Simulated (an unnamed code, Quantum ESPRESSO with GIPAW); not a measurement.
**13C and 17O NMR of K2CO3, calculated**

Wanted: NMR shieldings and quadrupolar couplings for each site of K2CO3.

Method: DFT, PBEsol, plane-wave PAW (pslibrary 1.0.0 recipes), scalar-relativistic, GIPAW; a patched development version of the program, in Quantum ESPRESSO with GIPAW 8.0dev (patched build).

### Step 1. Set-up

The structure is monoclinic, space group C2/c (No. 15). The conventional cell has a = 5.675 Å, b = 9.920 Å, c = 7.018 Å, α = 90.00°, β = 96.80°, γ = 90.00°. Nearest to K lie 6 O at 2.64 to 2.76 Å. Nearest to K lie 8 O at 2.86 to 3.31 Å and 3 C at 3.29 to 3.30 Å. O has 1 C at 1.30 Å and 5 K at 2.64 to 3.31 Å nearest. O has 1 C at 1.30 Å and 4 K at 2.66 to 2.86 Å nearest. C has 3 O at 1.30 Å nearest. Farther neighbours and most contacts between anions are not listed.

The cell is an entry of the Crystallography Open Database; it need not be the form that is stable at ambient conditions.

This structure had its atoms relaxed beforehand (DFT, PBEsol, plane-wave PAW, default files (PAW set soft_2), scalar-relativistic, the unnamed code), starting from the database entry, since shieldings follow bond lengths closely.

### Step 2. The SCF step

GIPAW is a response on top of the ground state, so the wavefunctions come first. Their errors pass straight into the induced current, hence the tight threshold. No empty states are asked for: the response is solved without them. The mesh has a spacing of 0.26 Å⁻¹ at most. The PAW files were made with ld1.x from the pslibrary 1.0.0 recipes, with GIPAW reconstruction switched on.

File scf.in:

```
&control
  calculation = 'scf'
  prefix = 'x'
  outdir = './tmp/'
  pseudo_dir = './'
/
&system
  ibrav = 0
  nat = 12
  ntyp = 3
  ecutwfc = 55
  ecutrho = 330
  nbnd = 40
/
&electrons
  conv_thr = 1.0d-10
  mixing_beta = 0.7
  electron_maxstep = 100
/
ATOMIC_SPECIES
  K 39.098 K.pbesol-spn-kjpaw_psl.1.0.0-gipaw.UPF
  O 15.999 O.pbesol-n-kjpaw_psl.1.0.0-gipaw.UPF
  C 12.011 C.pbesol-n-kjpaw_psl.1.0.0-gipaw.UPF
CELL_PARAMETERS angstrom
  2.83750000 -4.96000000 0.00000000
  2.83750000 4.96000000 0.00000000
  -0.83095905 0.00000000 6.96863194
ATOMIC_POSITIONS crystal
  K 0.00000000 0.00000000 0.50000000
  K 0.00000000 0.00000000 0.00000000
  K 0.33495195 0.66504805 0.25000000
  K 0.66504805 0.33495195 0.75000000
  O 0.58238072 0.78648556 0.70658152
  O 0.21351444 0.41761928 0.79341848
  O 0.41761928 0.21351444 0.29341848
  O 0.78648556 0.58238072 0.20658152
  O 0.20204022 0.79795978 0.75000000
  O 0.79795978 0.20204022 0.25000000
  C 0.33272189 0.66727811 0.75000000
  C 0.66727811 0.33272189 0.25000000
K_POINTS automatic
  5 5 4 0 0 0
```

Run with:

```bash
$ mpirun -np 8 pw.x -nk 8 -in scf.in > scf.out
```

The program printed:

```text
using ibrav=0 with symmetry is DISCOURAGED, use correct ibrav instead

     bravais-lattice index     =            0
     lattice parameter (alat)  =      10.7984  a.u.
     unit-cell volume          =    1323.7064 (a.u.)^3
     number of atoms/cell      =           12
     number of atomic types    =            3
     number of electrons       =        80.00
     number of Kohn-Sham states=           40
     kinetic-energy cutoff     =      55.0000  Ry
     charge density cutoff     =     330.0000  Ry
     scf convergence threshold =      1.0E-10
     mixing beta               =       0.7000
     number of iterations used =            8  plain     mixing
     Exchange-correlation= SLA-PW-PSX-PSC
                           (   1   4  10   8   0   0   0)
[...]
K                 9.00    39.09800     K ( 1.00)
     O                 6.00    15.99900     O ( 1.00)
     C                 4.00    12.01100     C ( 1.00)

      4 Sym. Ops., with inversion, found ( 2 have fractional translation)
[...]
number of k points=    33
[...]
Dense  grid:   133967 G-vectors     FFT dimensions: (  64,  64,  80)

     Smooth grid:    72973 G-vectors     FFT dimensions: (  54,  54,  64)

     Check: negative core charge=   -0.000005

     Initial potential from superposition of free atoms

     starting charge      79.9256, renormalised to      80.0000
     Starting wfcs are   64 randomized atomic wfcs

     Self-consistent Calculation

     iteration #  1     ecut=    55.00 Ry     beta= 0.70
     Davidson diagonalization with overlap
     ethr =  1.00E-02,  avg # of iterations =  2.0

     total energy              =    -727.98261895 Ry
     estimated scf accuracy    <       2.37860148 Ry

     iteration #  2     ecut=    55.00 Ry     beta= 0.70
     Davidson diagonalization with overlap
     ethr =  2.97E-03,  avg # of iterations =  6.2

     total energy              =    -729.04239543 Ry
     estimated scf accuracy    <       2.55098057 Ry

     iteration #  3     ecut=    55.00 Ry     beta= 0.70
     Davidson diagonalization with overlap
     ethr =  2.97E-03,  avg # of iterations =  2.0

     total energy              =    -728.80623327 Ry
     estimated scf accuracy    <       0.57557241 Ry

[...]
total energy              =    -729.42296255 Ry
[...]
iteration # 32     ecut=    55.00 Ry     beta= 0.70
     Davidson diagonalization with overlap
     ethr =  2.21E-13,  avg # of iterations =  5.9

     total energy              =    -729.42296255 Ry
     estimated scf accuracy    <          1.4E-10 Ry

     iteration # 33     ecut=    55.00 Ry     beta= 0.70
     Davidson diagonalization with overlap
     ethr =  1.74E-13,  avg # of iterations =  2.0

     End of self-consistent calculation
     [one-electron energies left out]

!    total energy              =    -729.42296255 Ry
     total all-electron energy =     -5863.256346 Ry
     estimated scf accuracy    <          5.4E-11 Ry

     The total energy is the sum of the following terms:
     one-electron contribution =    -183.81928586 Ry
     hartree contribution      =     130.32037115 Ry
     xc contribution           =     -98.27531035 Ry
     ewald contribution        =    -295.20222142 Ry
     one-center paw contrib.   =    -282.44651608 Ry

     convergence has been achieved in  33 iterations
[...]
JOB DONE.
```

Elapsed: 6.2 min, on 8 MPI ranks of Arm Neoverse N1, shared host; peak memory 1.8 GiB; 50 min of CPU time.

It converged in 33 cycles to an estimated accuracy of 5e-11 Ry, on 33 irreducible k-points.

### Step 3. Shieldings

A uniform field breaks periodicity, so gipaw.x applies it as a wave of small q and takes the limit. It solves for the first-order states, builds the induced current and gets the field at each nucleus by Biot–Savart; the PAW spheres add what the smooth waves miss near the nuclei. pawproj makes the reconstruction use the PAW data sets' own projectors.

File nmr.in:

```
&inputgipaw
  job = 'nmr'
  prefix = 'x'
  tmp_dir = './tmp/'
  restart_mode = 'from_scratch'
  verbosity = 'low'
  q_gipaw = 0.01
  spline_ps = .true.
  conv_threshold = 1.0d-11
  use_nmr_macroscopic_shape = .false.
  pawproj(1) = .true.
  pawproj(2) = .true.
  pawproj(3) = .true.
/
```

Run with:

```bash
$ mpirun -np 8 gipaw.x -in nmr.in > nmr.out
```

The program printed:

```text
[banner, memory and clock lines left out]
[a note of our patched build left out]

     Parallelizing q-star over 1 images

     IMPORTANT: XC functional enforced from input :
     Exchange-correlation= PBESOL
                           (   1   4  10   8   0   0   0)
     Any further DFT definition will be discarded
     Please, verify this is what you really want

     Check: negative core charge=   -0.000005
[...]
projs nearly linearly dependent: l=0  n1,n2= 1, 2  s=  0.99583929
[...]
alpha_pv=     57.2632 eV

     spline_ps is .false., expect some extrapolation errors

     q-space interpolation up to    66.00 Rydberg

     GIPAW job: nmr
     NMR macroscopic correction: no
[...]
Computing the magnetic susceptibility     isolve=0    ethr=  0.1000E-10
     Starting from scratch
     k-point #    1 of    33      pool #  1    cpu time:       2.0
[...]
End of magnetic susceptibility calculation

     f-sum rule (1st term):
           -79.6273         -0.0000         -0.0051
            -0.0000        -79.6249         -0.0000
            -0.0051          0.0000        -79.6501

     f-sum rule (2nd term):
            -1.3946          0.0000          0.0052
             0.0000         -1.3971         -0.0000
             0.0051         -0.0000         -1.3717

     f-sum rule (should be   -81.0152):
           -81.0219         -0.0000          0.0001
            -0.0000        -81.0219         -0.0000
             0.0001          0.0000        -81.0218

[... susceptibilities left out ...]
     Contributions to the NMR chemical shifts: -------------------------------

     Macroscopic shape contribution in ppm:                    0.00
             0.0000          0.0000          0.0000
             0.0000          0.0000          0.0000
             0.0000          0.0000          0.0000

     Core contribution in ppm:

     Atom  1  K   pos: ( -0.072709  0.000000  0.609756)  core sigma:        1192.38
     Atom  2  K   pos: (  0.000000  0.000000  0.000000)  core sigma:        1192.38
     Atom  3  K   pos: (  0.460208  0.286524  0.304878)  core sigma:        1192.38
     Atom  4  K   pos: (  0.387499 -0.286524  0.914634)  core sigma:        1192.38
     Atom  5  O   pos: (  0.576979  0.177163  0.861684)  core sigma:         270.50
     Atom  6  O   pos: (  0.198020  0.177163  0.967583)  core sigma:         270.50
     Atom  7  O   pos: (  0.270729 -0.177163  0.357827)  core sigma:         270.50
     Atom  8  O   pos: (  0.649688 -0.177163  0.251929)  core sigma:         270.50
     Atom  9  O   pos: (  0.387499  0.517259  0.914634)  core sigma:         270.50
     Atom 10  O   pos: (  0.460208 -0.517259  0.304878)  core sigma:         270.50
     Atom 11  C   pos: (  0.387499  0.290395  0.914634)  core sigma:         199.99
     Atom 12  C   pos: (  0.460208 -0.290395  0.304878)  core sigma:         199.99

     Bare contribution in ppm:

     Atom  1  K   pos: ( -0.072709  0.000000  0.609756)  bare sigma:         117.78
[...]
Atom  2  K   pos: (  0.000000  0.000000  0.000000)  bare sigma:         117.78
[...]
Atom  3  K   pos: (  0.460208  0.286524  0.304878)  bare sigma:         120.99
[...]
Atom  4  K   pos: (  0.387499 -0.286524  0.914634)  bare sigma:         120.99
[...]
Atom  5  O   pos: (  0.576979  0.177163  0.861684)  bare sigma:          11.21
[...]
Atom  6  O   pos: (  0.198020  0.177163  0.967583)  bare sigma:          11.21
[...]
Atom  7  O   pos: (  0.270729 -0.177163  0.357827)  bare sigma:          11.21
[...]
Atom  8  O   pos: (  0.649688 -0.177163  0.251929)  bare sigma:          11.21
[...]
Atom  9  O   pos: (  0.387499  0.517259  0.914634)  bare sigma:           9.67
[...]
Atom 10  O   pos: (  0.460208 -0.517259  0.304878)  bare sigma:           9.67
[...]
Atom 11  C   pos: (  0.387499  0.290395  0.914634)  bare sigma:         -84.44
[...]
Atom 12  C   pos: (  0.460208 -0.290395  0.304878)  bare sigma:         -84.44
[...]
Diamagnetic contribution in ppm:

     Atom  1  K   pos: ( -0.072709  0.000000  0.609756)  dia sigma:          -3.52
[...]
Atom  2  K   pos: (  0.000000  0.000000  0.000000)  dia sigma:          -3.52
[...]
Atom  3  K   pos: (  0.460208  0.286524  0.304878)  dia sigma:          -3.52
[...]
Atom  4  K   pos: (  0.387499 -0.286524  0.914634)  dia sigma:          -3.52
[...]
Atom  5  O   pos: (  0.576979  0.177163  0.861684)  dia sigma:          17.67
[...]
Atom  6  O   pos: (  0.198020  0.177163  0.967583)  dia sigma:          17.67
[...]
Atom  7  O   pos: (  0.270729 -0.177163  0.357827)  dia sigma:          17.67
[...]
Atom  8  O   pos: (  0.649688 -0.177163  0.251929)  dia sigma:          17.67
[...]
Atom  9  O   pos: (  0.387499  0.517259  0.914634)  dia sigma:          17.69
[...]
Atom  3  K   pos: (  0.460208  0.286524  0.304878)  para sigma:        -218.46
[...]
Atom  4  K   pos: (  0.387499 -0.286524  0.914634)  para sigma:        -218.46
[...]
Atom  5  O   pos: (  0.576979  0.177163  0.861684)  para sigma:         -29.49
[...]
Atom  6  O   pos: (  0.198020  0.177163  0.967583)  para sigma:         -29.49
[...]
Atom  7  O   pos: (  0.270729 -0.177163  0.357827)  para sigma:         -29.49
[...]
Atom  8  O   pos: (  0.649688 -0.177163  0.251929)  para sigma:         -29.49
[...]
Atom  9  O   pos: (  0.387499  0.517259  0.914634)  para sigma:         -33.40
[...]
Atom 10  O   pos: (  0.460208 -0.517259  0.304878)  para sigma:         -33.40
[...]
Atom 11  C   pos: (  0.387499  0.290395  0.914634)  para sigma:         -97.72
[...]
Atom 12  C   pos: (  0.460208 -0.290395  0.304878)  para sigma:         -97.72
[...]
Paramagnetic US occ-occ contribution in ppm:

     Atom  1  K   pos: ( -0.072709  0.000000  0.609756)  para_oo sigma:          -0.98
[...]
Atom  2  K   pos: (  0.000000  0.000000  0.000000)  para_oo sigma:          -0.98
[...]
Atom  3  K   pos: (  0.460208  0.286524  0.304878)  para_oo sigma:          -0.17
[...]
Atom  4  K   pos: (  0.387499 -0.286524  0.914634)  para_oo sigma:          -0.17
[...]
Atom  5  O   pos: (  0.576979  0.177163  0.861684)  para_oo sigma:          -1.74
[...]
Atom  6  O   pos: (  0.198020  0.177163  0.967583)  para_oo sigma:          -1.74
[...]
Atom  7  O   pos: (  0.270729 -0.177163  0.357827)  para_oo sigma:          -1.74
[...]
Atom  8  O   pos: (  0.649688 -0.177163  0.251929)  para_oo sigma:          -1.74
[...]
Atom  9  O   pos: (  0.387499  0.517259  0.914634)  para_oo sigma:          -1.73
[...]
Atom 10  O   pos: (  0.460208 -0.517259  0.304878)  para_oo sigma:          -1.73
[...]
Atom 11  C   pos: (  0.387499  0.290395  0.914634)  para_oo sigma:          -0.55
[...]
Atom 12  C   pos: (  0.460208 -0.290395  0.304878)  para_oo sigma:          -0.55
[...]
Paramagnetic US L_R Q_R contribution in ppm:

     Atom  1  K   pos: ( -0.072709  0.000000  0.609756)  para_lq sigma:         105.42
[...]
Atom  2  K   pos: (  0.000000  0.000000  0.000000)  para_lq sigma:         105.42
[...]
Atom  3  K   pos: (  0.460208  0.286524  0.304878)  para_lq sigma:         106.43
[...]
Atom  4  K   pos: (  0.387499 -0.286524  0.914634)  para_lq sigma:         106.43
[...]
Atom  5  O   pos: (  0.576979  0.177163  0.861684)  para_lq sigma:        -217.26
[...]
Atom  6  O   pos: (  0.198020  0.177163  0.967583)  para_lq sigma:        -217.26
[...]
Atom  7  O   pos: (  0.270729 -0.177163  0.357827)  para_lq sigma:        -217.26
[...]
Atom  8  O   pos: (  0.649688 -0.177163  0.251929)  para_lq sigma:        -217.26
[...]
Atom  9  O   pos: (  0.387499  0.517259  0.914634)  para_lq sigma:        -217.15
[...]
Atom 10  O   pos: (  0.460208 -0.517259  0.304878)  para_lq sigma:        -217.15
[...]
Atom 11  C   pos: (  0.387499  0.290395  0.914634)  para_lq sigma:         -28.95
[...]
Atom 12  C   pos: (  0.460208 -0.290395  0.304878)  para_lq sigma:         -28.95
[...]
Total NMR chemical shifts in ppm: ---------------------------------------
     (adopting the Simpson convention for anisotropy and asymmetry)-----------

     Atom  1  K   pos: ( -0.072709  0.000000  0.609756)  Total sigma:        1162.63
          1154.8469         -2.4262         -6.4363
            -3.1440       1161.4035         -4.2453
            -5.5820         -3.5092       1171.6388

     K       1    anisotropy:     17.40    eta:    0.9371
[...]
Atom  2  K   pos: (  0.000000  0.000000  0.000000)  Total sigma:        1162.63
[... its tensor is left out ...]
     Atom  3  K   pos: (  0.460208  0.286524  0.304878)  Total sigma:        1197.66
          1208.2668         -0.0000          4.5651
            -0.0000       1201.2566         -0.0000
             8.8997         -0.0000       1183.4564

     K       3    anisotropy:    -23.87    eta:    0.5479
[...]
Atom  4  K   pos: (  0.387499 -0.286524  0.914634)  Total sigma:        1197.66
[... its tensor is left out ...]
     Atom  5  O   pos: (  0.576979  0.177163  0.861684)  Total sigma:          50.89
            33.8722        -47.3465         33.3561
           -46.8852        -31.3901         10.4341
            25.3678         13.7033        150.1892

     O       5    anisotropy:   -164.76    eta:    0.9355
[...]
Atom  6  O   pos: (  0.198020  0.177163  0.967583)  Total sigma:          50.89
[... its tensor is left out ...]
     Atom  7  O   pos: (  0.270729 -0.177163  0.357827)  Total sigma:          50.89
[... its tensor is left out ...]
     Atom  8  O   pos: (  0.649688 -0.177163  0.251929)  Total sigma:          50.89
[... its tensor is left out ...]
     Atom  9  O   pos: (  0.387499  0.517259  0.914634)  Total sigma:          45.58
           -49.5663         -0.0000         50.1496
            -0.0000         47.8984          0.0000
            47.4440          0.0000        138.4214

     O       9    anisotropy:   -160.59    eta:    0.9568
[...]
Atom 10  O   pos: (  0.460208 -0.517259  0.304878)  Total sigma:          45.58
[... its tensor is left out ...]
     Atom 11  C   pos: (  0.387499  0.290395  0.914634)  Total sigma:          -7.36
           -24.2344          0.0000         16.9939
             0.0000        -29.6423         -0.0000
            16.7573         -0.0000         31.7982

     C      11    anisotropy:     65.77    eta:    0.0164
[...]
Atom 12  C   pos: (  0.460208 -0.290395  0.304878)  Total sigma:          -7.36
[... its tensor is left out ...]
```

Run time: 50 min. Hardware: 8 MPI ranks; peak memory 0.88 GiB.

The f-sum rule is met to 0.0067 of 81.0 (0.008 %). Converged shieldings require that this miss be small, but a small miss does not prove them.

From the symmetric part of each tensor, with principal values σ11 ≤ σ22 ≤ σ33: σ_iso is their mean, the span is σ33 − σ11 and the skew 3(σ_iso − σ22)/span. (gipaw.x prints an anisotropy in another convention.)

| site | atom no. | atoms in cell | σ_iso (ppm) | span (ppm) | skew |
| --- | --- | --- | --- | --- | --- |
| K(1) | 1 | 2 | 1162.6 | 22.8 | 0.05 |
| K(2) | 3 | 2 | 1197.7 | 28.2 | -0.38 |
| O(1) | 5 | 4 | 50.9 | 216.1 | -0.05 |
| O(2) | 9 | 2 | 45.6 | 211.8 | -0.03 |
| C | 11 | 2 | -7.4 | 66.1 | 0.98 |

The macroscopic shape term is switched off. For a spherical sample the valence susceptibility of this run would add about 8 ppm to every site, a rough estimate, since the susceptibility converges slowly and lacks part of the PAW terms. Differences within the crystal don't depend on it, but shieldings of different compounds can't be compared to better than a few ppm without it.

In this run the largest span is that of O(1) (site symmetry 1), with principal values -58.9, 54.4 and 157.2 ppm. On O(1) the middle shielded direction lies along its short bond to C. On O(2) the middle shielded direction lies along its short bond to C.

(Continued in part 2 of 2.)

[Banner, clock, file and message-heading lines were taken out of the pw.x and gipaw.x logs.]

[Logs are printed without paths, hosts, clocks, repeated set-up lines and the standing remarks that a program may print on its own settings, such as how far it seeks lower states.]

[Hosts, paths, dates, database ids (printed as entryN), source tags and the programs' standing remarks are cut or masked in the printed files.]

[Where no reference line passes its bar on scatter, no shift is given, so a measured shift of this compound may stand uncompared.]
